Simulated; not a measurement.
# BiOCl (P4/nmm): the dielectric response by several routes

How strongly does BiOCl (P4/nmm) screen? Routes: perturbation theory, a sum over states and the RPA step of G0W0.

Calculated with an electronic-structure code; linear response on LDA, plane waves, PAW.

Report form: the programs' logs are mostly left out.

**1. Starting point**

It takes space group P4/nmm (No. 129, tetragonal). The conventional cell has a = 3.886 Å, b = 3.886 Å, c = 7.349 Å, α = 90.00°, β = 90.00°, γ = 90.00°. Nearest to Bi lie 4 O at 2.31 Å and 4 Cl at 3.06 Å. Cl has 4 Bi at 3.06 Å nearest. Nearest to O lie 4 Bi at 2.31 Å. Farther neighbours and most contacts between anions are not listed.

The cell and positions come from the Crystallography Open Database and are kept as given unless a step says otherwise. Spin-orbit coupling is left out unless a step names it. The default PAW set here is soft_2. Its files were made with PBE.

**2. Response to a homogeneous field**

The response to a uniform field gives ε∞, a yardstick for the screening that GW builds on its mesh.

This step: dielectric response by perturbation theory, LDA, plane waves, PAW.

Input file input.yaml:

```yaml
crystal:
  lattice:
    - [3.88551, 0.0, 0.0]
    - [0.0, 3.88551, 0.0]
    - [0.0, 0.0, 7.3489]
  atoms:
    - { symbol: Bi, position: [0.5, 0.0, 0.32904] }
    - { symbol: Bi, position: [0.0, 0.5, 0.67096] }
    - { symbol: Cl, position: [0.0, 0.5, 0.1472] }
    - { symbol: Cl, position: [0.5, 0.0, 0.8528] }
    - { symbol: O, position: [0.0, 0.0, 0.5] }
    - { symbol: O, position: [0.5, 0.5, 0.5] }
kpoints:
  mp_grid: { grid: [6, 6, 4] }
hamiltonian:
  xc: lda
scf:
  occupations: { method: fixed }
dielectric: {}
```

On the command line:

```
$ dft run input.yaml --threads 3 --pin off --max-ram 64512MiB --backend cuda --events-out ev --progress --plain --runs-dir out --devices 1 --max-vram 24GiB  # rebuilt from the run's record
```

Run time: 15 s. Hardware: 1 × NVIDIA H100 80GB HBM3 (shared by 3 runs) with 3 threads of AMD EPYC 7R13 (Zen 3), shared host; peak memory 1.8 GiB; 29 s of CPU time.

Numbers from this step:

| Quantity | Value |
| --- | --- |
| stated error of ε∞ | 0.021 |

One over ε∞ averages 0.16, under the quarter of exact exchange in PBE0, which by this rule of thumb may open the gap too far.

High-frequency dielectric tensor:

```
6.78 0.00 0.00
0.00 6.78 0.00
0.00 0.00 5.35
```

Born effective charge (e), principal values of the symmetric part by kind of site:

```tsv
atom	atoms with these values	low	middle	high	mean
Bi1	2	3.59	5.39	5.39	4.79
Cl3	2	-2.09	-2.09	-1.45	-1.88
O5	2	-3.30	-3.30	-2.14	-2.92
```

In full for Bi1:

```
5.39 0.00 0.00
0.00 5.39 0.00
0.00 0.00 3.59
```

**3. Independent-particle spectrum**

The independent-particle spectrum shows where the oscillator strength lies, before excitons and local fields.

This step: independent-particle optics on LDA, plane waves, PAW.

input.yaml: that of step 2 with these lines changed.

```diff
@@ -18,2 +18,4 @@
   occupations: { method: fixed }
-dielectric: {}
+  n_extra_bands: 76
+output:
+  optics: { e_range: [0, 25], de: 0.1, sigma: 0.2 }
```

The job ended after 23 s (1 × NVIDIA H100 80GB HBM3 (shared by 3 runs) with 3 threads; peak memory 1.8 GiB).

This step gave:

```
ε∞ without local fields (xx, yy, zz)                                   : 7.286, 7.286, 6.235
electrons in the f-sum (xx, yy, zz)                                    : 50.92, 50.92, 51.01
bands in the explicit sum (the static value is completed to all bands) : 104
```

The sum gives ε∞ = 7.29 and 6.23 without local fields.

The ε₂ has structure finer than the step of the table below, so its rows give means over 1 eV, whole bins alone (the curve runs from 0 to 25 eV). Peaks (eV: height): xx=yy 5.3: 16.3; zz 5.0: 11.1, 6.2: 9.10, 10.7: 7.03.

Independent particles, no local fields, Gaussian width 0.2 eV. The ε₂ by photon energy; means over each step:

```tsv
photon energy (eV)	xx=yy	zz
2	0	6.3e-5
3	0.0888	0.574
4	7.39	4.17
5	14.5	9.77
6	11.3	8.14
7	5.92	5.79
8	3.05	3.56
9	1.83	1.92
10	2.37	3.10
11	2.88	5.96
12	2.45	3.29
13	2.21	2.95
14	2.46	1.92
15	2.15	1.42
16	1.43	1.01
17	1.13	0.916
18	0.740	0.764
19	0.671	0.475
20	0.513	0.573
21	0.399	0.397
22	0.299	0.337
23	0.257	0.329
24	0.210	0.314
```

The loss function has structure finer than the step of the table below, so its rows give means over 1 eV, whole bins alone (the curve runs from 0 to 25 eV). Peaks (eV: height): xx=yy 9.0: 0.613, 21.4: 2.47; zz 8.8: 0.508, 18.9: 2.26, 20.8: 2.03.

Independent particles, no local fields, Gaussian width 0.2 eV. The loss function by photon energy; means over each step:

```tsv
photon energy (eV)	xx=yy	zz
2	0	0
3	5.6e-4	0.00661
4	0.0213	0.0272
5	0.0558	0.0738
6	0.0874	0.110
7	0.133	0.176
8	0.246	0.286
9	0.502	0.393
10	0.380	0.149
11	0.342	0.162
12	0.410	0.284
13	0.448	0.308
14	0.401	0.404
15	0.439	0.558
16	0.584	0.816
17	0.735	1.04
18	1.19	1.23
19	1.45	1.97
20	1.94	1.54
21	2.32	1.84
22	1.81	1.16
23	1.18	0.844
24	0.597	0.518
```

**4. RPA screening from the G0W0 run**

G0W0 replaces the xc potential by the self-energy, built once from these orbitals. Only a window of levels is corrected, while the sums run over the empty bands that the input names.

This step: G0W0 on LDA, plane waves, PAW.

input.yaml, the sections that differ from step 3:

```yaml
kpoints:
  mp_grid: { grid: [4, 4, 2] }
scf:
  occupations: { method: fixed }
gw:
  n_empty_bands: 878
  ecut_chi: 230.0
  qp_bands: [v2, c2]
  qp_kpoints: band_edges
  screening: { model: contour_deformation }
# crystal, hamiltonian: as in step 3
# output: removed
```

Elapsed: 30 s, on 1 × NVIDIA H100 80GB HBM3 (shared by 3 runs) with 3 threads; peak memory 2.9 GiB.

Numbers from this step:

- bands summed: 906
- RPA ε∞ on this mesh (eigenvalues): 5.281, 6.602, 6.602
- plane waves in the screening matrix: 895
- G0W0 gap on the mesh: 3.799 eV
- k of the valence top: 0, 0.25, -0.5
- k of the conduction bottom: 0, 0, -0.5
- starting gap on the mesh: 2.570 eV
- least direct G0W0 gap on the computed points: 3.972 eV

The gap on the mesh goes from 2.57 eV to 3.80 eV, a correction of +1.23 eV, though a band edge has moved to another state.

Mean over the mesh in bins of 0.25 1/Å. Table of static inverse dielectric function, diagonal by length of q+G:

length of q+G (Å⁻¹), static inverse dielectric function, diagonal and a bar from the least value:
```
     0.53      0.230 
     0.76      0.286 ##
     1.27      0.427 ########
     1.51      0.492 ##########
     2.02      0.614 ###############
     2.24      0.659 #################
     2.50      0.710 ###################
     3.00      0.787 ######################
     3.26      0.818 #######################
     3.51      0.844 ########################
     4.00      0.885 ##########################
     4.25      0.901 ###########################
     4.76      0.928 ############################
     5.00      0.938 ############################
     5.25      0.947 ############################
     5.75      0.961 #############################
     6.01      0.967 #############################
     6.25      0.972 #############################
     6.75      0.979 ##############################
     7.00      0.983 ##############################
     7.49      0.988 ##############################
     7.70      0.990 ##############################
```

**5. The values together**

Times are wall times on 1 × NVIDIA H100 80GB HBM3 (shared by 3 runs) with 3 threads of AMD EPYC 7R13 (Zen 3), shared host, good to a factor of about two.

```tsv
method	mesh	ε∞, low	middle	high	mean	time
perturbation theory (local fields and xc kernel)	6×6×4 (response on 144 points)	5.35	6.78	6.78	6.30	15 s
sum over states (no local fields)	6×6×4	6.23	7.29	7.29	6.94	23 s
RPA with local fields, on the GW mesh	4×4×2	5.28	6.60	6.60	6.16	30 s
```

**6. Outcome**

- perturbation theory (local fields and xc kernel): 5.35, 6.78, 6.78
- sum over states (no local fields): 6.23, 7.29, 7.29
- RPA with local fields, on the GW mesh: 5.28, 6.60, 6.60

Mean Born effective charge: Bi1 4.79, Cl3 -1.88, O5 -2.92 e. The ε₂ (xx=yy) has its highest peak at 5.3 eV. Distinct peaks of the loss function (xx=yy) stand at 9.0 and 21.4 eV; the one at 21.4 eV is strongest. The sum without local fields gives 6.94 in the mean against 6.30 by perturbation theory; local fields lower ε∞ and the xc kernel gives part of it back, though the sum also carries the error of its own mesh. The RPA values on the 4×4×2 mesh average 0.98 times those of perturbation theory (means 6.16 and 6.30, which can hide unlike anisotropies). Without the xc kernel RPA should lie a little lower, and the mean does, by little. Ions are clamped, so the lattice part of the static constant is not in these numbers.

[Paths, hosts, dates, memory and timing lines, banners, echoed tables and standing remarks are left out of the program output.]

[Logs are printed without paths, hosts, clocks, repeated set-up lines and the standing remarks that a program may print on its own settings, such as how far it seeks lower states.]

[Runs of the session that timed out or met a known fault of the program may be left out.]

[Cells called generated may have been cut or substituted from an entry of the Crystallography Open Database or the Materials Project.]

[Hosts, paths, dates, database ids (printed as entryN), source tags and the programs' standing remarks are cut or masked in the printed files.]
